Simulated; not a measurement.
# Band gap of CrPbO4 (Crocoite) from density functionals to GW

Aim: the gap of CrPbO4 (Crocoite) at several levels of theory on one structure, with the time that each takes.

Calculated with an electronic-structure code; density functionals, hybrids and G0W0, plane waves, PAW.

**What was measured.**

- Gap 2.3 eV: direct gap from Urbach-type edge fit; optical absorption; 300 K; bulk crystal (20 um platelet cleaved from natural crystal) (“Effects of high-pressure on the structural, vibrational, and electronic properties of monazite-type PbCrO4”, 2011, arxiv:1111.3765).

In doubt: the elements are of a kind flagged for part-filled d or f shells, though by formal charges that shell is empty here, so the flag may not apply.

### 1. Starting point

The structure is monoclinic, space group P2_1/c (No. 14). The conventional cell has a = 6.790 Å, b = 7.430 Å, c = 8.718 Å, α = 90.00°, β = 127.10°, γ = 90.00°. Nearest to Cr lie 4 O at 1.63 to 1.66 Å. Nearest to Pb lie 6 O at 2.46 to 2.73 Å. Nearest to O lie 1 Cr at 1.66 Å and 2 Pb at 2.46 to 2.54 Å. Nearest to O lie 1 Cr at 1.64 Å and 1 Pb at 2.47 Å. O has 1 Cr at 1.64 Å and 1 Pb at 2.53 Å nearest. Nearest to O lie 1 Cr at 1.63 Å and 2 Pb at 2.56 to 2.73 Å. Farther neighbours and most contacts between anions are not listed.

Geometry: measured cell, ions relaxed with LDA. The runs that relaxed it are not among those shown. Spin-orbit coupling is left out unless a step names it. The default PAW set here is soft_2. Its files were made with PBE.

### 2. LDA on the 4×4×4 mesh

Levels along a band path and on the mesh show where this functional puts the band edges.

This step: DFT, LDA, plane waves, PAW.

input.yaml reads:

```yaml
crystal:
  lattice:
    - [6.79, 0.0, 0.0]
    - [0.0, 7.43, 0.0]
    - [-5.2586571924, 0.0, 6.9533725059]
  atoms:
    - { symbol: Cr, position: [0.6827455781, 0.1648256637, 0.7987421291] }
    - { symbol: Cr, position: [0.3172544219, 0.6648256637, 0.7012578709] }
    - { symbol: Cr, position: [0.3172544219, 0.8351743363, 0.2012578709] }
    - { symbol: Cr, position: [0.6827455781, 0.3351743363, 0.2987421291] }
    - { symbol: Pb, position: [0.1871410961, 0.1341125341, 0.7842370291] }
    - { symbol: Pb, position: [0.8128589039, 0.6341125341, 0.7157629709] }
    - { symbol: Pb, position: [0.8128589039, 0.8658874659, 0.2157629709] }
    - { symbol: Pb, position: [0.1871410961, 0.3658874659, 0.2842370291] }
    - { symbol: O, position: [0.6494316439, 0.0945511798, 0.9623487129] }
    - { symbol: O, position: [0.3505683561, 0.5945511798, 0.5376512871] }
    - { symbol: O, position: [0.3505683561, 0.9054488202, 0.0376512871] }
    - { symbol: O, position: [0.6494316439, 0.4054488202, 0.4623487129] }
    - { symbol: O, position: [0.8549356126, 0.3467126587, 0.8754310506] }
    - { symbol: O, position: [0.1450643874, 0.8467126587, 0.6245689494] }
    - { symbol: O, position: [0.1450643874, 0.6532873413, 0.1245689494] }
    - { symbol: O, position: [0.8549356126, 0.1532873413, 0.3754310506] }
    - { symbol: O, position: [0.1828208078, 0.5129152685, 0.7454805302] }
    - { symbol: O, position: [0.8171791922, 1.0129152685, 0.7545194698] }
    - { symbol: O, position: [0.8171791922, 0.4870847315, 0.2545194698] }
    - { symbol: O, position: [0.1828208078, -0.0129152685, 0.2454805302] }
    - { symbol: O, position: [0.4038137271, 0.2105375638, 0.6106746281] }
    - { symbol: O, position: [0.5961862729, 0.7105375638, 0.8893253719] }
    - { symbol: O, position: [0.5961862729, 0.7894624362, 0.3893253719] }
    - { symbol: O, position: [0.4038137271, 0.2894624362, 0.1106746281] }
kpoints:
  mp_grid: { grid: [4, 4, 4] }
  band_path:
    path:
      - [0.0, 0.0, 0.0]
      - [0.0, 0.5, 0.0]
      - [0.0, 0.5, 0.5]
      - [0.0, 0.0, 0.5]
      - [0.0, 0.0, 0.0]
      - [-0.5, 0.0, 0.5]
      - [-0.5, 0.5, 0.5]
      - [0.0, 0.5, 0.0]
      - [-0.5, 0.5, 0.0]
      - [-0.5, 0.0, 0.0]
      - [0.0, 0.0, 0.0]
    npoints: 10
hamiltonian:
  xc: lda
scf:
  occupations: { method: fermi_dirac, width: 0.02 }
  n_extra_bands: 12
output:
  eigenvalues: true
```

The run is started by

```
> dft run input.yaml --threads 16 --pin off --max-ram 82944MiB --backend cuda --events-out ev --progress --plain --runs-dir out --devices 1 --max-vram 78GiB
```

Numbers of over 12 decimals in the logs are rounded to 6 here.

Output:

```text
scf.n_extra_bands = 12 over 104 filled bands (N_el = 208.0): the run solves 116 bands
GPUs: using 1 of 1 available (devices: 1).
Engine: dft, aarch64-unknown-linux-gnu
Pseudopotentials: kind: paw
Pseudopotential: Cr, paw, valence charge 14, recommended cutoff 420 eV (normal), Cr.paw
Pseudopotential: Pb, paw, valence charge 14, recommended cutoff 420 eV (normal), Pb.paw
Pseudopotential: O, paw, valence charge 6, recommended cutoff 420 eV (normal), O.paw
Functional definition: SPW92
  exchange = slater_x
  correlation = pw_c
device memory: the entry about to start is reckoned to put 10.5 GiB on a device that reports 165.2 GiB free (of which the cap on the GPU budget leaves the run 78.0 GiB)
GPU FFT provider: cuFFT
GPU libraries: cuBLAS 13.8.1, cuFFT 12.4.0, cuSOLVER 12.3.2
GPU matrix products: emulated (plane waves: as basis.precision tells), large ones in fixed point in workspaces of 1.00 GiB
Crystal: 24 atoms, lattice volume = 350.796 Å³
Basis set: ecut = 420 eV, 6843 PW (Γ)
Bands: 116, of which v1, the nominal top of the filled ones, is band 104 counted from 1 (103 counted from 0)
Symmetry: 4 space group operations
Space group: P21/c (ITA 14), of the structure as read, at distance tolerance 7.1e-5 Å
k-points: 30 of 64
Non-local potential: Cr, projectors of the file, l = 0: 3, l = 1: 2, l = 2: 3, l = 3: 1
Non-local potential: Pb, projectors of the file, l = 0: 2, l = 1: 2, l = 2: 2, l = 3: 2
Non-local potential: O, projectors of the file, l = 0: 2, l = 1: 2, l = 2: 1
PAW form: soft (Blöchl's): semilocal exchange-correlation on the pseudo side does not see the compensation charge
PAW frozen core: Cr, regenerated for the run's functional, and the local potential with it (the file was generated under x = pbe(κ = 0.804, μ = 0.219515), c = pbe(β = 0.066725))
PAW frozen core: Pb, regenerated for the run's functional, and the local potential with it (the file was generated under x = pbe(κ = 0.804, μ = 0.219515), c = pbe(β = 0.066725))
PAW frozen core: O, regenerated for the run's functional, and the local potential with it (the file was generated under x = pbe(κ = 0.804, μ = 0.219515), c = pbe(β = 0.066725))
PAW one-centre angular grid: Cr, 590 points (default); XC on 64 Gauss nodes
PAW one-centre angular grid: Pb, 590 points (default); XC on 64 Gauss nodes
PAW one-centre angular grid: O, 110 points (default); XC on 64 Gauss nodes
Initial density: superposition of atomic densities (neutral atoms: chi_scale 0, normalization atom), corrected by the library's trained network
Initial wavefunctions: pseudopotential atomic-orbital guess
GPU buffer pool allocated for 144000 grid points (all kernels)
GPU transforms: local potential and band sums: pruned to the plane-wave sphere, on 45×50×60
Functional: x = slater, c = lda
SCF iter   1: F=—  HF=-68584.933210 eV  |F-HF|=—  |Δ(HF+E_count)|=         —  Δρ=1.99e-2  dr2=1.38e0  ethr=1.77e-3  ⟨swp⟩=6.1  Hψ=14519  notcnv=0
preconditioner: auto → Resta (q_TF=auto, 2.501 Å⁻¹)  ε∞=6.8  [insulator: Δε(μ)=1.606 eV  Ē_g=10.943 eV  σ=0.020 eV  W_gap=1.00  n_scr=90 (ndim 8)  ℏωp=26.3 eV  f_vac=0.081  D(μ)=0.00/eV (n_scr^D=0)  ε∞_Penn≈6.8]
SCF iter   2: F=—  HF=-68584.978212 eV  |F-HF|=—  |Δ(HF+E_count)|=   4.50e-2  Δρ=2.66e-2  dr2=2.57e0  ethr=6.63e-4  ⟨swp⟩=2.1  Hψ=5815  notcnv=0  defer=120
SCF iter   3: F=—  HF=-68584.713684 eV  |F-HF|=—  |Δ(HF+E_count)|=   2.65e-1  Δρ=4.97e-3  dr2=7.12e-2  ethr=6.63e-4  ⟨swp⟩=2.0  Hψ=5079  notcnv=0  defer=120
SCF iter   4: F=—  HF=-68584.698479 eV  |F-HF|=—  |Δ(HF+E_count)|=   1.52e-2  Δρ=1.40e-3  dr2=4.83e-3  ethr=3.42e-5  ⟨swp⟩=2.0  Hψ=5049  notcnv=0  defer=120
SCF iter   5: F=—  HF=-68584.699196 eV  |F-HF|=—  |Δ(HF+E_count)|=   7.17e-4  Δρ=9.82e-4  dr2=3.39e-3  ethr=2.32e-6  ⟨swp⟩=2.0  Hψ=5867  notcnv=0  defer=120
SCF iter   6: F=—  HF=-68584.699872 eV  |F-HF|=—  |Δ(HF+E_count)|=   6.76e-4  Δρ=2.29e-4  dr2=1.75e-4  ethr=1.63e-6  ⟨swp⟩=2.0  Hψ=4774  notcnv=0  defer=120
SCF iter   7: F=—  HF=-68584.695044 eV  |F-HF|=—  |Δ(HF+E_count)|=   4.83e-3  Δρ=1.19e-4  dr2=6.29e-5  ethr=8.41e-8  ⟨swp⟩=2.0  Hψ=4917  notcnv=0  defer=120
SCF iter   8: F=—  HF=-68584.696320 eV  |F-HF|=—  |Δ(HF+E_count)|=   1.28e-3  Δρ=9.07e-5  dr2=3.02e-5  ethr=3.02e-8  ⟨swp⟩=2.0  Hψ=4967  notcnv=0  defer=120
SCF iter   9: F=—  HF=-68584.696316 eV  |F-HF|=—  |Δ(HF+E_count)|=   3.31e-6  Δρ=2.93e-5  dr2=3.79e-6  ethr=1.45e-8  ⟨swp⟩=2.0  Hψ=4925  notcnv=0  defer=120
SCF iter  10: F=—  HF=-68584.696317 eV  |F-HF|=—  |Δ(HF+E_count)|=   1.57e-7  Δρ=1.15e-5  dr2=6.58e-7  ethr=1.82e-9  ⟨swp⟩=2.0  Hψ=4825  notcnv=0  defer=120
SCF iter  11: F=—  HF=-68584.696317 eV  |F-HF|=—  |Δ(HF+E_count)|=   1.61e-7  Δρ=1.67e-5  dr2=9.97e-7  ethr=3.16e-10  ⟨swp⟩=2.1  Hψ=5723  notcnv=0  defer=120
SCF iter  12: F=-68584.696317 eV  HF=-68584.696317 eV  |F-HF|=5.46e-9  |Δ(HF+E_count)|=   1.38e-7  Δρ=2.34e-6  dr2=2.66e-8  ethr=4.81e-11  ⟨swp⟩=6.0  Hψ=11180  notcnv=0
SCF 1 converged in 12 iterations: F = -68584.696317 eV  dr2 = 2.66e-8
[...]
concurrent solve slots: 15 of 16 are kept, ahead of what memory takes: no pass of the eigensolver takes more rounds on 15
device memory: the entry about to start is reckoned to put 14.5 GiB on a device that reports 165.0 GiB free (of which the cap on the GPU budget leaves the run 78.0 GiB)
NSCF: frozen V_eff on 101 k-points
SCF converged after 12 iterations
Free energy (F): -68584.696317 eV
Harris-Foulkes:  -68584.696317 eV  (|F-HF|=5.46e-9)
Internal energy: -68584.696317 eV  (E = F + TS)
E sigma→0 (E₀):  -68584.696317 eV
Fermi energy:    6.447473 eV
--- Per-component energies (eV) ---
  E_band       = -1888.016336
  E_kinetic    = 5269.496786
  E_local      = -19552.720678  (includes V_loc(G=0)·N_el)
  E_nonlocal   = 2540.096775
  E_hartree    = 7712.282294
  E_xc         = -2577.521486
  E_vxc        = -2718.505301  (∫ρ·V_xc dr)
  E_paw        = -47299.552121  (= ΣΔE_a)
  E_vpaw       = -2850.994007  (= ΣTr[D̂ρ^β])
  E_aug_tail   = 0.041008  (compensation charges beyond the density's cutoff)
  E_ewald      = -14679.519283
  E_core_change = 2.700388  (= ΣΔE_core)
  E_smearing   = -0.000000  (= −TS)
  E_closure    = -0.000000  (closes the sum)
  Σ components = -68584.696317   (vs F -68584.696317, Δ=0.00e0)
--- Band table (eV; the first three rows and the last of 30) ---
  k-point 0: bands = [... 100 lower, 4.8974, 5.0756, 5.0991, 5.1201, 7.8350, 7.8655, 8.0853, 8.2226, ... 8 higher]
  k-point 1: bands = [... 100 lower, 4.7577, 4.8909, 5.0525, 5.0617, 7.9001, 7.9128, 8.1053, 8.1661, ... 8 higher]
  k-point 2: bands = [... 100 lower, 4.8076, 4.8076, 4.9606, 4.9606, 7.9427, 7.9427, 8.1630, 8.1630, ... 8 higher]
  k-point 29: bands = [... 100 lower, 4.8538, 4.8538, 5.4056, 5.4056, 7.7205, 7.7205, 7.7701, 7.7701, ... 8 higher]
```

Elapsed: 6.3 s, on 1 × NVIDIA GB200 (shared by 2 runs) with 16 threads of Arm Neoverse V2, shared host; peak memory 1.2 GiB.

The column dr2 measures how far the density is from self-consistency, as an energy; F and HF (Harris–Foulkes) agree once it is small.

Numbers from this step:

* filled bands: 104
* gap: 1.750 eV
* valence top at: k = (-0.500, 0.000, 0.250)
* conduction bottom at: Y_2
* least direct gap: 1.834 eV

Over mesh and path the gap is 1.750 eV, from k = (-0.500, 0.000, 0.250) to k = (-0.500, 0.000, 0.000). The least direct gap found is 1.834 eV, at k = (-0.500, 0.000, 0.250).

### 3. LDA+SOC on the 4×4×4 mesh

This run has two-component orbitals with spin-orbit coupling.

This step: DFT, LDA with spin-orbit coupling, plane waves, PAW.

Changes to input.yaml since step 2:

```diff
@@ -38,10 +38,8 @@
       - [0.0, 0.0, 0.5]
-      - [0.0, 0.0, 0.0]
       - [-0.5, 0.0, 0.5]
       - [-0.5, 0.5, 0.5]
-      - [0.0, 0.5, 0.0]
       - [-0.5, 0.5, 0.0]
       - [-0.5, 0.0, 0.0]
-      - [0.0, 0.0, 0.0]
-    npoints: 10
+      - [-0.5, 0.0, 0.25]
+    npoints: 1
 hamiltonian:
@@ -49,4 +47,7 @@
 scf:
-  occupations: { method: fermi_dirac, width: 0.02 }
-  n_extra_bands: 12
+  occupations: { method: fixed }
+  n_extra_bands: 24
+magnetization:
+  noncollinear: true
+  spin_orbit: true
 output:
```

Output:

```text
[...]
GPUs: using 1 of 1 available (devices: 1).
[...]
non-collinear run that drives no moment, with spin-orbit: no starting moment large enough to seed its density (crystal.atoms[].spin), no starting occupations that ask for one, no magnetisation constraint and no magnetic field, so the semilocal B_xc is pinned to zero
[...]
Crystal: 24 atoms, lattice volume = 350.796 Å³
Basis set: ecut = 420 eV, 6843 PW (Γ)
Bands: 232, of which v1, the nominal top of the filled ones, is band 208 counted from 1 (207 counted from 0)
Symmetry: 4 space group operations + 4 with time reversal
[...]
k-points: 30 of 64
Projection manifold: j_resolved (fully-relativistic pseudo-atomic orbitals)
[...]
SCF iter   1: F=—  HF=-68734.404835 eV  |F-HF|=—  |Δ(HF+E_count)|=         —  Δρ=6.45e-2  dr2=1.32e1  dr2_m=0.00e0 (ungated)  ethr=3.10e-3  |M|=0.00e0 ∫|m|=0.00e0 μB  |m|>n=0.0e0 m-floor=0.0e0 τ_xc=0.0e0  β_m=0.30  ⟨swp⟩=5.0  Hψ=14282  notcnv=0  defer=400
[...]
spin=Noncollinear: Resta preconditioning applied to the charge; magnetization (m_x, m_y, m_z) channels mix plain (no charge-response kernel on spin).
SCF iter   2: F=—  HF=-68732.679848 eV  |F-HF|=—  |Δ(HF+E_count)|=    1.72e0  Δρ=3.75e-2  dr2=7.00e0  dr2_m=0.00e0 (ungated)  ethr=3.10e-3  |M|=0.00e0 ∫|m|=0.00e0 μB  |m|>n=0.0e0 m-floor=0.0e0 τ_xc=0.0e0  β_m=0.33  ⟨swp⟩=2.0  Hψ=5543  notcnv=0  defer=410
[...]
SCF iter   4: F=—  HF=-68731.316327 eV  |F-HF|=—  |Δ(HF+E_count)|=   6.08e-1  Δρ=1.07e-2  dr2=2.58e-1  dr2_m=0.00e0 (ungated)  ethr=1.47e-3  |M|=0.00e0 ∫|m|=0.00e0 μB  |m|>n=0.0e0 m-floor=0.0e0 τ_xc=0.0e0  β_m=0.50  ⟨swp⟩=3.0  Hψ=6888  notcnv=0  defer=422
[...]
SCF 1 converged in 14 iterations: F = -68731.283902 eV  dr2 = 5.05e-8
[...]
SCF converged after 14 iterations
[...]
```

The job ended after 4.7 s (1 × NVIDIA GB200 (shared by 2 runs) with 16 threads; peak memory 2 GiB).

This step gave:

* gap: 1.677 eV
* valence top at: k = (-0.500, 0.000, 0.250)
* conduction bottom at: Y_2
* least direct gap: 1.760 eV

Over mesh and listed points the gap is 1.677 eV, from k = (-0.500, 0.000, 0.250) to k = (-0.500, 0.000, 0.000). The least direct gap found is 1.760 eV, at k = (-0.500, 0.000, 0.250). LDA+SOC against LDA: 1.677 − 1.750 = −0.073 eV, with the same mesh, set of files (read in its fully relativistic form for the spin-orbit run) and cutoff, and both edges at the same k points. The spin-orbit run sees mesh and listed points alone, so its gap is an upper bound: the coupling can move an edge off these points, and the change over the zone, its sign included where it is small, is not known.

### 4. HSE06 on the 4×2×2 mesh

HSE06 mixes in a quarter of exact exchange at short range.

This step: DFT, HSE06, plane waves, PAW.

Changes to input.yaml since step 3:

```diff
@@ -31,3 +31,3 @@
 kpoints:
-  mp_grid: { grid: [4, 4, 4] }
+  mp_grid: { grid: [4, 2, 2] }
   band_path:
@@ -45,9 +45,6 @@
 hamiltonian:
-  xc: lda
+  xc: hse06
 scf:
   occupations: { method: fixed }
-  n_extra_bands: 24
-magnetization:
-  noncollinear: true
-  spin_orbit: true
+  n_extra_bands: 12
 output:
```

Output:

```text
[...]
GPUs: using 1 of 1 available (devices: 1).
[...]
davidson cushion auto → on  (no smearing: the cushion is to keep the highest requested band from converging to the state above it; pin scf.eigensolver.cushion to override)
[...]
Crystal: 24 atoms, lattice volume = 350.796 Å³
Basis set: ecut = 420 eV, 6843 PW (Γ)
Bands: 116, of which v1, the nominal top of the filled ones, is band 104 counted from 1 (103 counted from 0)
Symmetry: 4 space group operations
[...]
k-points: 12 of 16
[...]
SCF 1 stopped early in 5 iterations: F = -70216.464189 eV  dr2 = 1.78e-4
[...]
hybrid outer 1: dexx = +1.418e-1 eV, tail = 7.08e-4 eV
[...]
SCF 3 converged in 6 iterations: F = -70215.923327 eV  dr2 = 7.25e-8
hybrid outer 2: dexx = +2.760e-5 eV, tail = 4.89e-7 eV, Δε = 3.68e-3 eV (about 1.21e-4 eV left of the loop's levels)
[...]
E_closure    = -0.000000  (closes the sum)
  Σ components = -70215.923327   (vs F -70215.923327, Δ=1.46e-11)
--- Band table (eV; the first three rows and the last of 12) ---
[...]
```

It took 28 s on 1 × NVIDIA GB200 (shared by 2 runs) with 16 threads; peak memory 2.8 GiB.

Numbers from this step:

- gap: 2.758 eV
- valence top at: k = (-0.500, 0.000, 0.250)
- conduction bottom at: Y_2
- least direct gap: 2.845 eV
- exact-exchange fraction: 0.25

Over mesh and listed points the gap is 2.758 eV, from k = (-0.500, 0.000, 0.250) to k = (-0.500, 0.000, 0.000). The least direct gap found is 2.845 eV, at k = (-0.500, 0.000, 0.000). On the 4×2×2 mesh alone the same run gives 2.824 eV, so that mesh misses an edge of HSE06: 2.824 − 2.758 = +0.066 eV. HSE06 against LDA: 2.758 − 1.750 = +1.008 eV. The runs also differ in mesh (4×4×4 and 4×2×2), so how much of this comes from the functional alone is not known.

### 5. HSE06+SOC on the 4×2×2 mesh

This step: DFT, HSE06 with spin-orbit coupling, plane waves, PAW.

Changes to input.yaml since step 4:

```diff
@@ -48,3 +48,6 @@
   occupations: { method: fixed }
-  n_extra_bands: 12
+  n_extra_bands: 24
+magnetization:
+  noncollinear: true
+  spin_orbit: true
 output:
```

Output:

```text
[...]
GPUs: using 1 of 1 available (devices: 1).
[...]
Crystal: 24 atoms, lattice volume = 350.796 Å³
Basis set: ecut = 420 eV, 6843 PW (Γ)
Bands: 232, of which v1, the nominal top of the filled ones, is band 208 counted from 1 (207 counted from 0)
Symmetry: 4 space group operations + 4 with time reversal
[...]
k-points: 12 of 16
Projection manifold: j_resolved (fully-relativistic pseudo-atomic orbitals)
[...]
SCF iter  10: F=-70370.349747 eV  HF=-70370.349824 eV  |F-HF|=7.71e-5  |Δ(HF+E_count)|=   9.35e-6  Δρ=1.55e-4  dr2=9.14e-5  dr2_m=0.00e0 (ungated)  ethr=2.25e-7  |M|=0.00e0 ∫|m|=0.00e0 μB  |m|>n=0.0e0 m-floor=0.0e0 τ_xc=0.0e0  ⟨swp⟩=3.8  Hψ=7294  notcnv=0
[...]
hybrid outer 1: dexx = +1.434e-1 eV, tail = 7.14e-4 eV
[...]
SCF 3 converged in 8 iterations: F = -70256.776257 eV  dr2 = 9.84e-8
[...]
```

Run time: 1.8 min. Hardware: 1 × NVIDIA GB200 (shared by 2 runs) with 16 threads; peak memory 6.8 GiB; 16 min of CPU time.

This step gave:

- gap: 2.676 eV
- valence top at: k = (-0.500, 0.000, 0.250)
- conduction bottom at: Y_2
- least direct gap: 2.760 eV
- exact-exchange fraction: 0.25

Over mesh and listed points the gap is 2.676 eV, from k = (-0.500, 0.000, 0.250) to k = (-0.500, 0.000, 0.000). The least direct gap found is 2.760 eV, at k = (-0.500, 0.000, 0.000). On the 4×2×2 mesh alone the same run gives 2.745 eV, so that mesh misses an edge of HSE06+SOC: 2.745 − 2.676 = +0.069 eV. HSE06+SOC against HSE06: 2.676 − 2.758 = −0.082 eV, with the same mesh, set of files (read in its fully relativistic form for the spin-orbit run) and cutoff, and both edges at the same k points. The spin-orbit run sees mesh and listed points alone, so its gap is an upper bound: the coupling can move an edge off these points, and the change over the zone, its sign included where it is small, is not known.

(Continued in part 2 of 2.)

[Paths, hosts, dates, memory and timing lines, banners, echoed tables and standing remarks are left out of the program output.]

[Logs are printed without paths, hosts, clocks, repeated set-up lines and the standing remarks that a program may print on its own settings, such as how far it seeks lower states.]

[Runs of the session that timed out or met a known fault of the program may be left out.]

[Cells called generated may have been cut or substituted from an entry of the Crystallography Open Database or the Materials Project.]

[Hosts, paths, dates, database ids (printed as entryN), source tags and the programs' standing remarks are cut or masked in the printed files.]

[Where an RPA ε∞ is given, it is that of the G0W0 mesh and is not shown converged in it. Names of k-points follow the symmetry that the program found, which can be lower than the space group named. Band edges on a path are those of the sampled points; other points can move an edge, and change direct to indirect where valleys lie close.]

[Hybrid gaps are those of their k-mesh and are not shown converged in it.]
